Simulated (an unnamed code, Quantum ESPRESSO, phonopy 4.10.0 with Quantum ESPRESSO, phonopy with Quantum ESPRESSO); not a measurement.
# TlBr (Fm-3m): converging finite-displacement phonons

Aim: how the phonons of TlBr (Fm-3m) from displaced cells move with one setting.

Program: Quantum ESPRESSO 7.5. Level of theory: DFT LDA, scalar-relativistic, plane waves, JTH PAW pseudopotentials (first level). Results are calculated unless marked as measured.

This is a report of a sequence of runs, with most program output left out.

### Step 1. The structure

The structure is cubic, space group Fm-3m (No. 225). The conventional cell has a = 6.684 Å, b = 6.684 Å, c = 6.684 Å, α = 90.00°, β = 90.00°, γ = 90.00°. Nearest to Tl lie 6 Br at 3.34 Å. Br has 6 Tl at 3.34 Å nearest. Farther neighbours and most contacts between anions are not listed.

### Step 2. A first look

A cheap run with smearing and empty bands tells whether the crystal has a gap, which sets the smearing width and the k meshes later on.

This step: DFT LDA, scalar-relativistic, plane waves, PAW; PAW set soft_1 (unnamed code).

File input.yaml:

```yaml
crystal:
  lattice:
    - [-3.34204176, 0.0, 3.34204176]
    - [0.0, 3.34204176, 3.34204176]
    - [-3.34204176, 3.34204176, 0.0]
  atoms:
    - { symbol: Tl, position: [0.0, 0.0, 0.0] }
    - { symbol: Br, position: [0.5, 0.5, 0.5] }
kpoints:
  mp_grid: { grid: [6, 6, 6] }
hamiltonian:
  xc: lda
  pseudopotentials: { kind: paw, paw: { folder: soft_1 }, xc_functional: pbe }
scf:
  occupations: { method: gaussian, width: 0.1 }
output:
  forces: true
  stress: true
  eigenvalues: true
```

Run with:

```
dft run input.yaml --threads 2 --pin off --max-ram 5120MiB --backend cpu --events-out ev --progress --plain --runs-dir out
```

It took 0.6 s on 2 threads of AMD EPYC 7R43, shared host; peak memory 0.34 GiB.

Worked out from the results:

| Quantity | Value |
| --- | --- |
| pressure | -2.345 GPa |
| gap on the k-mesh | 1.958 eV |
| volume per atom | 37.33 Å³ |

A gap of 2.0 eV opens on this mesh, so the crystal is taken as an insulator; the start stands at -2.3 GPa.

### Step 3. The level's own cell, Quantum ESPRESSO LDA

A level has its own equilibrium cell, which is sought here. Plane waves with JTH PAW potentials: the basis doesn't move with the atoms and converges with the cutoff.

This step: DFT LDA, scalar-relativistic, plane waves, JTH PAW pseudopotentials (Quantum ESPRESSO 7.5).

File relax.py:

```python
import os
import numpy as np
from ase.io import read, write
from ase.calculators.espresso import Espresso, EspressoProfile
from ase.constraints import FixSymmetry
from ase.optimize import BFGS
from ase.filters import FrechetCellFilter

def calculator(label):
    return Espresso(profile=EspressoProfile(command='mpirun -n 2 pw.x -nk 2', pseudo_dir=os.path.abspath('pseudo')), directory=label,
                    pseudopotentials={'Tl': 'Tl.upf', 'Br': 'Br.upf'}, kpts=(6, 6, 6),
                    input_data=dict(ecutwfc=70.0, ecutrho=350.0, occupations='smearing', smearing='gaussian', degauss=0.002, conv_thr=1e-10,
                                    mixing_beta=0.7, electron_maxstep=200, tprnfor=True, tstress=True))

atoms = read('POSCAR')
atoms.set_constraint(FixSymmetry(atoms, symprec=1e-3))
atoms.calc = calculator('relax')
opt = BFGS(FrechetCellFilter(atoms), trajectory='relax.traj')
if not opt.run(fmax=0.002, steps=80):
    raise RuntimeError('relaxation not converged')
print('cell', atoms.cell.cellpar().round(4), 'volume per atom', round(atoms.get_volume() / len(atoms), 4))
```

File POSCAR:

```
Tl Br
 1.0000000000000000
    -3.3420417599999999    0.0000000000000000    3.3420417599999999
     0.0000000000000000    3.3420417599999999    3.3420417599999999
    -3.3420417599999999    3.3420417599999999    0.0000000000000000
 Tl  Br 
   1   1
Direct
 -0.0000000000000000  0.0000000000000000 -0.0000000000000000
  0.5000000000000000  0.5000000000000000  0.5000000000000000
```

Run with:

```
python relax.py
```

The steps of the relaxation:

```
step  energy less that of the first step (eV)  volume (Å³)
   1                                   0.0000        74.66
   2                                  -0.0127        73.77
   3                                  -0.0646        63.87
   4                                  -0.0712        66.37
   5                                  -0.0713        66.00
```

```
conventional cell, symmetrised  before  after   change
                         a (Å)   6.684  6.415   -4.0 %
                         b (Å)   6.684  6.415   -4.0 %
                         c (Å)   6.684  6.415   -4.0 %
              volume (Å³/atom)   37.33  33.00  -11.6 %
```

The relaxed structure:

```xyz
2
Lattice="-3.2076 0.0000 3.2076 0.0000 3.2076 3.2076 -3.2076 3.2076 0.0000" Properties=species:S:1:pos:R:3 pbc="T T T"
Tl    0.0000    0.0000    0.0000
Br   -3.2076    3.2076    3.2076
```

Numbers from this step:

```yaml
volume_per_atom: 33.00 Å³
```

The cutoff is raised for this step, since the stress converges more slowly than the forces and a low one would shrink the cell.

### Step 4. Forces on displaced atoms, cutoff 52 Ry

At the zone centre all cells move alike, so single atoms of the unit cell are moved, by 0.02 Å along the few directions that symmetry leaves unlike.

File forces.py:

```python
import os
import numpy as np
from ase.io import read, write
from ase.calculators.espresso import Espresso, EspressoProfile
from glob import glob

def calculator(label):
    return Espresso(profile=EspressoProfile(command='mpirun -n 2 pw.x -nk 2', pseudo_dir=os.path.abspath('pseudo')), directory=label,
                    pseudopotentials={'Tl': 'Tl.upf', 'Br': 'Br.upf'}, kpts=(6, 6, 6),
                    input_data=dict(ecutwfc=52.0, ecutrho=260.0, occupations='smearing', smearing='gaussian', degauss=0.002, conv_thr=1e-10,
                                    mixing_beta=0.7, electron_maxstep=200, tprnfor=True, tstress=False))

forces = []
for name in sorted(glob('POSCAR-*')):
    atoms = read(name, format='vasp')
    atoms.calc = calculator(name.replace('POSCAR', 'disp'))
    forces.append(atoms.get_forces())
    print(name, 'energy', round(atoms.get_potential_energy(), 6), 'eV  largest force', round(float(abs(forces[-1]).max()), 5), 'eV/A', flush=True)
np.save('forces.npy', np.array(forces))
```

File POSCAR:

```
Tl Br
 1.0000000000000000
    -3.2076041000000015    0.0000000000000000    3.2076041000000024
     0.0000000000000000    3.2076041000000028    3.2076041000000011
    -3.2076041000000015    3.2076041000000037    0.0000000000000000
 Tl  Br 
   1   1
Direct
  0.0000000000000000  0.0000000000000000 -0.0000000000000000
  0.5000000000000001  0.5000000000000000  0.5000000000000000
```

File displace.py:

```python
import phonopy
from phonopy.interface.calculator import read_crystal_structure, write_supercells_with_displacements

cell, info = read_crystal_structure('POSCAR', interface_mode='vasp')
ph = phonopy.Phonopy(cell, supercell_matrix=[1, 1, 1], primitive_matrix='P')
ph.generate_displacements(distance=0.02)
write_supercells_with_displacements('vasp', ph.supercell, ph.supercells_with_displacements)
ph.save('phonopy_disp.yaml')
print(len(ph.supercells_with_displacements), 'displaced supercells of', len(ph.supercell), 'atoms')
```

Run with:

```
python displace.py
python forces.py
```

The largest force component is 0.014 eV/Å. The forces are taken at 52 Ry, well under the cutoff of the relaxation, so they carry a larger basis error.

### Step 5. From forces to phonons, cutoff 52 Ry

Forces over shifts give the constants, symmetry fills in the rest, and the drift of the forces is removed so that the acoustic modes vanish at Γ.

File phonons.py:

```python
import numpy as np
import phonopy

ph = phonopy.load('phonopy_disp.yaml', produce_fc=False, is_nac=False)
f = np.load('forces.npy')
ph.forces = f - f.mean(axis=1, keepdims=True)
ph.produce_force_constants()
ph.symmetrize_force_constants()
ph.run_qpoints([[0, 0, 0]])
print('THz', np.round(ph.qpoints.frequencies[0], 3))
ph.set_irreps([0, 0, 0], degeneracy_tolerance=0.05)
ph.show_irreps()
```

Run with:

```
python phonons.py
```

Worked out from the results:

```yaml
highest_optical_zone_centre_mode_no_lo_to_term: 67.69 cm⁻¹
lowest_optical_zone_centre_mode: 67.69 cm⁻¹
```

No LO-TO term; unit eigenvectors of the mass-weighted matrix. Modes at Γ, with each element's share of the kinetic energy:

```
mode  frequency (cm⁻¹)  symmetry  Tl %  Br %
   1               0.0       T1u    72    28
   2               0.0       T1u    72    28
   3               0.0       T1u    72    28
   4              67.7       T1u    28    72
   5              67.7       T1u    28    72
   6              67.7       T1u    28    72
```

Displacements in mode 4 (67.7 cm⁻¹), the largest set to 1:
```
Tl1  0.00  0.00 -0.39
Br2  0.00  0.00  1.00
```

The lowest optical mode at Γ lies at 68 cm⁻¹.

### Step 6. Displaced cells, cutoff 16 Ry

The cutoff sets the plane-wave basis or, with atomic orbitals, the real-space grid on which the energy ripples as atoms move; second derivatives magnify both errors, so it is scanned.

Edit forces.py of step 4 so:

```diff
@@ -9,3 +9,3 @@
                     pseudopotentials={'Tl': 'Tl.upf', 'Br': 'Br.upf'}, kpts=(6, 6, 6),
-                    input_data=dict(ecutwfc=52.0, ecutrho=260.0, occupations='smearing', smearing='gaussian', degauss=0.002, conv_thr=1e-10,
+                    input_data=dict(ecutwfc=16.0, ecutrho=80.0, occupations='smearing', smearing='gaussian', degauss=0.002, conv_thr=1e-10,
                                     mixing_beta=0.7, electron_maxstep=200, tprnfor=True, tstress=False))
```

POSCAR is that of step 4.

displace.py is that of step 4.

Run with:

```
python displace.py
python forces.py
```

The largest force component is 0.013 eV/Å.

### Step 7. From forces to phonons, cutoff 16 Ry

phonons.py is that of step 5.

Run with:

```
python phonons.py
```

The highest optical mode goes from 67.7 cm⁻¹ in the first run to 65.3 cm⁻¹ in the same cell.

### Step 8. Side by side: Quantum ESPRESSO LDA JTH PAW 52 (own cell) and Quantum ESPRESSO LDA JTH PAW 16

Modes are matched by rank at each shared wavevector, so modes of unlike symmetry can be paired where their order differs.

Worked out from the results:

| Quantity | Value |
| --- | --- |
| root-mean-square difference | 2.42 cm⁻¹ |
| largest difference | 2.42 cm⁻¹ |

Mode numbers are those of the first run; the acoustic modes at Γ are left out. Frequencies side by side, by row:

```
q (reciprocal lattice)  mode  Quantum ESPRESSO LDA JTH PAW 52 (own cell) (cm⁻¹)  Quantum ESPRESSO LDA JTH PAW 16 (cm⁻¹)
                 0 0 0     4                                              67.69                                   65.27
                 0 0 0     5                                              67.69                                   65.27
                 0 0 0     6                                              67.69                                   65.27
```

The largest difference on the solved modes is 2.4 cm⁻¹, 3.6 % of the first level's highest frequency.

### Step 9. Forces on displaced atoms, cutoff 24 Ry

Edit forces.py of step 6 so:

```diff
@@ -9,3 +9,3 @@
                     pseudopotentials={'Tl': 'Tl.upf', 'Br': 'Br.upf'}, kpts=(6, 6, 6),
-                    input_data=dict(ecutwfc=16.0, ecutrho=80.0, occupations='smearing', smearing='gaussian', degauss=0.002, conv_thr=1e-10,
+                    input_data=dict(ecutwfc=24.0, ecutrho=120.0, occupations='smearing', smearing='gaussian', degauss=0.002, conv_thr=1e-10,
                                     mixing_beta=0.7, electron_maxstep=200, tprnfor=True, tstress=False))
```

POSCAR is that of step 6.

displace.py is that of step 6.

Run with:

```
python displace.py
python forces.py
```

The largest force component is 0.014 eV/Å.

### Step 10. Force constants by phonopy, cutoff 24 Ry

phonons.py is that of step 7.

Run with:

```
python phonons.py
```

The highest optical mode goes from 67.7 cm⁻¹ in the first run to 68.0 cm⁻¹ in the same cell.

### Step 11. The two compared: Quantum ESPRESSO LDA JTH PAW 52 (own cell) and Quantum ESPRESSO LDA JTH PAW 24

Modes are paired by rank here, not by symmetry.

Numbers from this step:

```yaml
root_mean_square_difference: 0.36 cm⁻¹
largest_difference: 0.36 cm⁻¹
```

Mode numbers are those of the first run; the acoustic modes at Γ are left out. Frequencies side by side, by row:

```
q (reciprocal lattice)  mode  Quantum ESPRESSO LDA JTH PAW 52 (own cell) (cm⁻¹)  Quantum ESPRESSO LDA JTH PAW 24 (cm⁻¹)
                 0 0 0     4                                              67.69                                   68.05
                 0 0 0     5                                              67.69                                   68.05
                 0 0 0     6                                              67.69                                   68.05
```

The largest difference on the solved modes is 0.36 cm⁻¹, 0.53 % of the first level's highest frequency.

### Step 12. Displaced cells, cutoff 32 Ry

Edit forces.py of step 9 so:

```diff
@@ -9,3 +9,3 @@
                     pseudopotentials={'Tl': 'Tl.upf', 'Br': 'Br.upf'}, kpts=(6, 6, 6),
-                    input_data=dict(ecutwfc=24.0, ecutrho=120.0, occupations='smearing', smearing='gaussian', degauss=0.002, conv_thr=1e-10,
+                    input_data=dict(ecutwfc=32.0, ecutrho=160.0, occupations='smearing', smearing='gaussian', degauss=0.002, conv_thr=1e-10,
                                     mixing_beta=0.7, electron_maxstep=200, tprnfor=True, tstress=False))
```

POSCAR is that of step 9.

displace.py is that of step 9.

Run with:

```
python displace.py
python forces.py
```

The largest force component is 0.014 eV/Å.

### Step 13. From forces to phonons, cutoff 32 Ry

phonons.py is that of step 10.

Run with:

```
python phonons.py
```

The highest optical mode goes from 67.7 cm⁻¹ in the first run to 67.3 cm⁻¹ in the same cell.

### Step 14. The two compared: Quantum ESPRESSO LDA JTH PAW 52 (own cell) and Quantum ESPRESSO LDA JTH PAW 32

Numbers from this step:

| Property | Result |
| --- | --- |
| root-mean-square difference | 0.34 cm⁻¹ |
| largest difference | 0.34 cm⁻¹ |

Mode numbers are those of the first run; the acoustic modes at Γ are left out. Frequencies side by side, by row:

```
q (reciprocal lattice)  mode  Quantum ESPRESSO LDA JTH PAW 52 (own cell) (cm⁻¹)  Quantum ESPRESSO LDA JTH PAW 32 (cm⁻¹)
                 0 0 0     4                                              67.69                                   67.35
                 0 0 0     5                                              67.69                                   67.35
                 0 0 0     6                                              67.69                                   67.35
```

The largest difference on the solved modes is 0.34 cm⁻¹, 0.50 % of the first level's highest frequency.

### Step 15. Displaced cells, cutoff 40 Ry

Edit forces.py of step 12 so:

```diff
@@ -9,3 +9,3 @@
                     pseudopotentials={'Tl': 'Tl.upf', 'Br': 'Br.upf'}, kpts=(6, 6, 6),
-                    input_data=dict(ecutwfc=32.0, ecutrho=160.0, occupations='smearing', smearing='gaussian', degauss=0.002, conv_thr=1e-10,
+                    input_data=dict(ecutwfc=40.0, ecutrho=200.0, occupations='smearing', smearing='gaussian', degauss=0.002, conv_thr=1e-10,
                                     mixing_beta=0.7, electron_maxstep=200, tprnfor=True, tstress=False))
```

POSCAR is that of step 12.

displace.py is that of step 12.

Run with:

```
python displace.py
python forces.py
```

The largest force component is 0.014 eV/Å.

### Step 16. From forces to phonons, cutoff 40 Ry

phonons.py is that of step 13.

Run with:

```
python phonons.py
```

The highest optical mode goes from 67.7 cm⁻¹ in the first run to 68.5 cm⁻¹ in the same cell.

### Step 17. The two compared: Quantum ESPRESSO LDA JTH PAW 52 (own cell) and Quantum ESPRESSO LDA JTH PAW 40

Numbers from this step:

```yaml
root_mean_square_difference: 0.83 cm⁻¹
largest_difference: 0.83 cm⁻¹
```

Mode numbers are those of the first run; the acoustic modes at Γ are left out. Frequencies side by side, by row:

```
q (reciprocal lattice)  mode  Quantum ESPRESSO LDA JTH PAW 52 (own cell) (cm⁻¹)  Quantum ESPRESSO LDA JTH PAW 40 (cm⁻¹)
                 0 0 0     4                                              67.69                                   68.52
                 0 0 0     5                                              67.69                                   68.52
                 0 0 0     6                                              67.69                                   68.52
```

The largest difference on the solved modes is 0.83 cm⁻¹, 1.2 % of the first level's highest frequency.

### Step 18. All levels side by side

Results are set side by side.

Optical modes at the zone centre, no LO-TO term. Levels:

```
                                     level  volume (Å³/atom)  highest (cm⁻¹)  median (cm⁻¹)  lowest optical (cm⁻¹)  imaginary modes
Quantum ESPRESSO LDA JTH PAW 52 (own cell)                33            67.7           67.7                   67.7                0
           Quantum ESPRESSO LDA JTH PAW 16                33            65.3           65.3                   65.3                0
           Quantum ESPRESSO LDA JTH PAW 24                33              68             68                     68                0
           Quantum ESPRESSO LDA JTH PAW 32                33            67.3           67.3                   67.3                0
           Quantum ESPRESSO LDA JTH PAW 40                33            68.5           68.5                   68.5                0
```

The highest mode spans 65.3 to 68.5 cm⁻¹ over the rows.

### Step 19. Summary of results

| Item | Value |
| --- | --- |
| space group after relaxation | Fm-3m |
| highest and lowest optical mode, Quantum ESPRESSO LDA JTH PAW 52 (own cell) | 68 and 68 cm⁻¹ |
| highest and lowest optical mode, Quantum ESPRESSO LDA JTH PAW 16 | 65 and 65 cm⁻¹ |
| highest and lowest optical mode, Quantum ESPRESSO LDA JTH PAW 24 | 68 and 68 cm⁻¹ |
| highest and lowest optical mode, Quantum ESPRESSO LDA JTH PAW 32 | 67 and 67 cm⁻¹ |
| highest and lowest optical mode, Quantum ESPRESSO LDA JTH PAW 40 | 68 and 68 cm⁻¹ |
| highest optical zone-centre mode (no LO-TO term) (first level) | 67.7 cm⁻¹ |

**Reading.** Of the settings tried, Quantum ESPRESSO LDA JTH PAW 24, Quantum ESPRESSO LDA JTH PAW 32 and Quantum ESPRESSO LDA JTH PAW 40 hold all modes within 1 cm⁻¹ of the first run, whose highest mode lies at 68 cm⁻¹. With Quantum ESPRESSO LDA the optical modes of TlBr at the zone centre lie at 68 cm⁻¹, so it is stable at Γ. Without the LO-TO term the highest polar mode is the transverse one. No row of the table has an imaginary mode at the zone centre; other wavevectors were not solved. Against the first run, Quantum ESPRESSO LDA JTH PAW 32 comes nearest (0.3 cm⁻¹ at most) and Quantum ESPRESSO LDA JTH PAW 16 is farthest (2.4 cm⁻¹). The first run is the reference of this series, not a converged limit; all members share its relaxed cell. These are harmonic frequencies at zero temperature: anharmonic shifts and linewidths and thermal expansion are left out. Spin-orbit coupling is left out, which can matter for the heavy elements here. The unnamed code's run uses PAW files made for PBE under another functional. The structure comes from a database and need not be the phase that is stable at ambient conditions.

[Host names and launcher messages were left out of these logs when they were recorded.]

[Logs are printed without paths, hosts, clocks, repeated set-up lines and the standing remarks that a program may print on its own settings, such as how far it seeks lower states.]

[Hosts, paths, dates, database ids (printed as entryN), source tags and the programs' standing remarks are cut or masked in the printed files.]
